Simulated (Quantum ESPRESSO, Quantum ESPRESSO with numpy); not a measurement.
# Carriers in Na2S, part 4 of 4

Aim: where do the bands of Na2S have their extrema, how heavy are electrons and holes, and what Seebeck coefficient follows?

Quantum ESPRESSO 7.5; DFT PBEsol, scalar-relativistic, plane waves, PseudoDojo norm-conserving pseudopotentials.

So far, gap on the ground-state mesh (eV): step 2 (a first look on a coarse mesh) 2.36; step 3 (ground state) 2.36.

The database entry behind the starting cell differs from later determinations by our own check (about 0.15 % long), so it need not match the best structure at ambient conditions.

## (6) Boltzmann transport at constant relaxation time

The bands are interpolated by star functions and summed on a fine mesh. With rigid bands and one relaxation time τ, the Seebeck coefficient is free of τ and the conductivities scale with it.

This step: DFT PBEsol, scalar-relativistic, plane waves, PseudoDojo norm-conserving pseudopotentials (Quantum ESPRESSO with numpy post-processing).

This step gave:

```
hole density-of-states mass at 300 K     : 11.1 m_e, all valleys
electron density-of-states mass at 300 K : 0.281 m_e, all valleys; rough where light
gap used                                 : 2.358 eV
```

Rigid bands, constant relaxation time; rows that the mesh does not resolve are left out; x, y and z agree. Transport, by row, the first 40 of 47 rows:

| T (K) | doping (cm^-3, + holes) | mu - E_VBM (eV) | S x (uV/K) | sigma/tau x (1/(Ω m s)) | kappa_e/tau x (W/(m K s)) | S² sigma/tau x (W/(m K² s)) | R_H, B along z (cm³/C) | Lorenz number (1e-8 V²/K²) | conductivity mass (m_e) | minority/majority carriers | mean S with tau ~ 1/DOS (uV/K) |
| --- | --- | --- | --- | --- | --- | --- | --- | --- | --- | --- | --- |
| 300 | -1.00e21 | 3.29 | -10.9 | 5.44e19 | 3.97e14 | 6.47e9 | -0.00623 | 2.43 | 0.518 | 4.90e-56 | -2.1 |
| 300 | -3.00e20 | 2.845 | -21.8 | 2.15e19 | 1.56e14 | 1.02e10 | -0.0208 | 2.42 | 0.394 | 4.90e-48 | -9 |
| 300 | -1.00e20 | 2.611 | -41.5 | 8.36e18 | 5.91e13 | 1.44e10 | -0.0625 | 2.36 | 0.337 | 1.30e-43 | -22.7 |
| 300 | -3.00e19 | 2.473 | -86.7 | 2.71e18 | 1.78e13 | 2.04e10 | -0.208 | 2.19 | 0.312 | 8.90e-41 | -52.1 |
| 300 | -1.00e19 | 2.406 | -151.8 | 9.37e17 | 5.68e12 | 2.16e10 | -0.623 | 2.02 | 0.301 | 3.60e-39 | -107.2 |
| 300 | -3.00e18 | 2.359 | -241.8 | 2.86e17 | 1.65e12 | 1.67e10 | -2.08 | 1.92 | 0.296 | 7.20e-38 | -189.9 |
| 300 | -1.00e18 | 2.326 | -332 | 9.58e16 | 5.41e11 | 1.06e10 | -6.25 | 1.88 | 0.294 | 7.70e-37 | -277.2 |
| 300 | -1.00e17 | 2.265 | -528.4 | 9.60e15 | 5.37e10 | 2.68e9 | -62.6 | 1.87 | 0.294 | 8.40e-35 | -472 |
| 300 | 1.00e17 | 0.2361 | 988.1 | 1.06e15 | 5.63e9 | 1.04e9 | 49.7 | 1.76 | 2.65 | 8.50e-35 | 947.6 |
| 300 | 1.00e18 | 0.1766 | 789.7 | 1.06e16 | 5.63e10 | 6.63e9 | 4.97 | 1.76 | 2.65 | 8.40e-37 | 749.2 |
| 300 | 3.00e18 | 0.1482 | 695.1 | 3.19e16 | 1.69e11 | 1.54e10 | 1.66 | 1.76 | 2.65 | 9.40e-38 | 654.6 |
| 300 | 1.00e19 | 0.117 | 591.4 | 1.06e17 | 5.63e11 | 3.72e10 | 0.497 | 1.77 | 2.65 | 8.40e-39 | 550.9 |
| 300 | 3.00e19 | 0.0884 | 496.9 | 3.19e17 | 1.69e12 | 7.87e10 | 0.165 | 1.77 | 2.65 | 9.30e-40 | 456.5 |
| 300 | 1.00e20 | 0.0565 | 393.8 | 1.06e18 | 5.65e12 | 1.64e11 | 0.0494 | 1.78 | 2.66 | 8.10e-41 | 353.5 |
| 300 | 3.00e20 | 0.026 | 300.9 | 3.17e18 | 1.71e13 | 2.87e11 | 0.0163 | 1.8 | 2.67 | 8.30e-42 | 261.1 |
| 300 | 1.00e21 | -0.0125 | 203.4 | 1.04e19 | 5.84e13 | 4.31e11 | 0.00476 | 1.87 | 2.71 | 5.60e-43 | 164.8 |
| 600 | -1.00e21 | 3.286 | -22.2 | 5.41e19 | 7.83e14 | 2.66e10 | -0.00624 | 2.41 | 0.521 | 6.30e-28 | -3 |
| 600 | -3.00e20 | 2.839 | -43 | 2.13e19 | 3.01e14 | 3.94e10 | -0.0209 | 2.35 | 0.397 | 1.20e-23 | -17.7 |
| 600 | -1.00e20 | 2.601 | -81.1 | 8.20e18 | 1.08e14 | 5.39e10 | -0.0626 | 2.19 | 0.344 | 3.60e-21 | -45.7 |
| 600 | -3.00e19 | 2.453 | -150.9 | 2.64e18 | 3.16e13 | 6.00e10 | -0.209 | 2 | 0.321 | 2.10e-19 | -103.4 |
| 600 | -1.00e19 | 2.368 | -232.4 | 9.00e17 | 1.03e13 | 4.86e10 | -0.625 | 1.9 | 0.313 | 3.30e-18 | -178.9 |
| 600 | -3.00e18 | 2.295 | -331 | 2.73e17 | 3.04e12 | 2.99e10 | -2.09 | 1.86 | 0.31 | 4.50e-17 | -274.6 |
| 600 | -1.00e18 | 2.235 | -424.1 | 9.12e16 | 1.01e12 | 1.64e10 | -6.26 | 1.84 | 0.309 | 4.30e-16 | -366.8 |
| 600 | -1.00e17 | 2.114 | -621.8 | 9.13e15 | 1.01e11 | 3.53e9 | -62.6 | 1.84 | 0.309 | 4.40e-14 | -564.1 |
| 600 | 1.00e17 | 0.524 | 1068 | 9.73e14 | 8.54e9 | 1.11e9 | 47.6 | 1.46 | 2.9 | 4.40e-14 | 1032 |
| 600 | 1.00e18 | 0.405 | 869.8 | 9.73e15 | 8.54e10 | 7.36e9 | 4.76 | 1.46 | 2.9 | 4.40e-16 | 833.8 |
| 600 | 3.00e18 | 0.3482 | 775.1 | 2.92e16 | 2.56e11 | 1.75e10 | 1.59 | 1.46 | 2.9 | 4.90e-17 | 739.2 |
| 600 | 1.00e19 | 0.2859 | 671.4 | 9.73e16 | 8.54e11 | 4.38e10 | 0.476 | 1.46 | 2.9 | 4.40e-18 | 635.5 |
| 600 | 3.00e19 | 0.2289 | 576.8 | 2.92e17 | 2.56e12 | 9.70e10 | 0.159 | 1.46 | 2.9 | 4.90e-19 | 540.9 |
| 600 | 1.00e20 | 0.1661 | 473.2 | 9.71e17 | 8.54e12 | 2.18e11 | 0.0476 | 1.46 | 2.9 | 4.30e-20 | 437.5 |
| 600 | 3.00e20 | 0.1078 | 379 | 2.91e18 | 2.56e13 | 4.18e11 | 0.0158 | 1.47 | 2.91 | 4.70e-21 | 343.7 |
| 600 | 1.00e21 | 0.0404 | 276.9 | 9.60e18 | 8.54e13 | 7.36e11 | 0.00473 | 1.48 | 2.94 | 3.80e-22 | 243.3 |
| 900 | -3.00e20 | 2.829 | -64.1 | 2.10e19 | 4.27e14 | 8.62e10 | -0.021 | 2.26 | 0.403 | 2.20e-15 | -28 |
| 900 | -1.00e20 | 2.583 | -115.5 | 7.98e18 | 1.49e14 | 1.06e11 | -0.0629 | 2.07 | 0.353 | 1.50e-13 | -70.1 |
| 900 | -3.00e19 | 2.419 | -197 | 2.54e18 | 4.38e13 | 9.86e10 | -0.209 | 1.92 | 0.333 | 4.30e-12 | -143.6 |
| 900 | -1.00e19 | 2.311 | -284 | 8.64e17 | 1.44e13 | 6.97e10 | -0.628 | 1.85 | 0.326 | 5.20e-11 | -227 |
| 900 | -3.00e18 | 2.209 | -384.8 | 2.61e17 | 4.30e12 | 3.87e10 | -2.09 | 1.83 | 0.324 | 6.40e-10 | -326.4 |
| 900 | -1.00e18 | 2.122 | -478.7 | 8.72e16 | 1.43e12 | 2.00e10 | -6.28 | 1.82 | 0.323 | 5.90e-9 | -419.7 |
| 900 | -1.00e17 | 1.942 | -676.7 | 8.73e15 | 1.43e11 | 4.00e9 | -62.8 | 1.82 | 0.323 | 6.00e-7 | -617.6 |
| 900 | 1.00e17 | 0.8309 | 1104 | 8.84e14 | 9.65e9 | 1.08e9 | 50 | 1.21 | 3.19 | 6.00e-7 | - |

Mean of the diagonal. Table of Seebeck coefficient by p-type doping:

| p-type doping (cm^-3) | 300 K (μV/K) | 600 K (μV/K) | 900 K (μV/K) |
| --- | --- | --- | --- |
| 1.0e17 | 988 | 1068 | 1104 |
| 1.0e18 | 790 | 870 | 906 |
| 3.0e18 | 695 | 775 | 811 |
| 1.0e19 | 591 | 671 | 708 |
| 3.0e19 | 497 | 577 | 613 |
| 1.0e20 | 394 | 473 | 509 |
| 3.0e20 | 301 | 379 | 415 |
| 1.0e21 | 203 | 277 | 311 |

The density of states by energy, zero at the valence-band maximum; read off at these points:

energy (eV), density of states (states/eV/cell) and a bar:
```
    -1.50       1.68 #######
    -1.40       4.00 ################
    -1.34       6.93 ###########################
    -1.30       6.80 ###########################
    -1.20       2.80 ###########
    -1.10       1.14 ####
    -1.00       1.55 ######
    -0.90       1.91 #######
    -0.80       2.25 #########
    -0.70       2.54 ##########
    -0.60       2.67 ##########
    -0.50       4.38 #################
    -0.40       6.14 ########################
    -0.30       6.59 ##########################
    -0.20       7.17 ############################
    -0.14       7.66 ##############################
    -0.10       5.03 ####################
     0.00       0.75 ###
     0.10       0.00 
     0.20       0.00 
     0.30       0.00 
     0.40       0.00 
     0.50       0.00 
     0.60       0.00 
     0.70       0.00 
     0.80       0.00 
     0.90       0.00 
     1.00       0.00 
     1.10       0.00 
     1.20       0.00 
     1.30       0.00 
     1.40       0.00 
     1.50       0.00 
     1.60       0.00 
     1.70       0.00 
     1.80       0.00 
     1.90       0.00 
     2.00       0.00 
     2.10       0.00 
     2.20       0.00 
     2.30       0.00 
     2.40       0.02 
     2.50       0.03 
     2.60       0.05 
     2.70       0.07 
     2.80       0.06 
     2.90       0.09 
     3.00       0.08 
     3.10       0.11 
     3.20       0.12 
     3.30       0.14 #
     3.40       0.19 #
     3.50       0.18 #
     3.60       0.24 #
     3.70       0.29 #
     3.80       0.53 ##
```

Settings: bands on 16×16×16 points, 940 star functions (5 a point), sums on 99×99×99; no shift of the gap.

The thermal density-of-states mass of electrons, 0.28 mₑ, agrees with 0.28 mₑ from the curvature and the valley count.

## (7) What came out

```yaml
gap: 2.358 eV, direct
valence_band_maximum: Γ
conduction_band_minimum: Γ
electron_masses_m: 0.278, 0.278, 0.278
hole_masses_along_100_from_the_top_branch_down_m: 2.69, 2.69, 0.406
hole_masses_along_111_from_the_top_branch_down_m: 7.41, 7.41, 0.34
seebeck_coefficient_at_300_k_n_type_1e19_cm_minus3_x_y_z: -152, -152, -152 µV/K
seebeck_coefficient_at_300_k_p_type_1e19_cm_minus3_x_y_z: 591, 591, 591 µV/K
```

**Reading.** Na2S has a direct gap of 2.36 eV at this level, from Γ to Γ, with conductivity masses of 0.28 mₑ (from the curvature) for electrons and 2.6 mₑ (thermal average) for holes. The conduction valley is nearly isotropic. The valence top is 3-fold degenerate, so holes have several branches whose masses depend on direction. At 1e20 cm⁻³ and 300 K the power factor over τ is larger for holes, by a factor of 11; equal relaxation times are assumed, which favours heavy bands. Between 1e17 and 1e18 cm⁻³ the Seebeck coefficient of holes falls by 198 µV/K, the (k/e) ln 10 = 198 µV/K a decade of a non-degenerate gas. Semilocal functionals usually give gaps that are too small, and light masses that are too light along with them. Without spin–orbit coupling the valence top is threefold; the coupling would split off one band and change the heavy-hole masses.

Wall times in the study that this comes from, which may hold more runs than are used here (Quantum ESPRESSO's pw.x, PBEsol, Na2S, 3 atoms, cutoff 88 Ry), all on 4 MPI ranks of Intel Xeon Platinum 8559C (Emerald Rapids), shared host:

| run | k-mesh | dense mesh | wall time |
| --- | --- | --- | --- |
| SCF | 6×6×6 | – | 6.6 s |
| SCF | 8×8×8 | – | 20 s |
| states at fixed density | 16×16×16 | 16×16×16 | 45 s |
| bands at fixed density | – | – | 23 s |

Each time is that of one step. Some steps read the files of earlier runs, which need not all be listed here.

[Launcher and loader lines and one remark on files are left out of these logs.]

[Logs are printed without paths, hosts, clocks, repeated set-up lines and the standing remarks that a program may print on its own settings, such as how far it seeks lower states.]

[Hosts, paths, dates, database ids (printed as entryN), source tags and the programs' standing remarks are cut or masked in the printed files.]
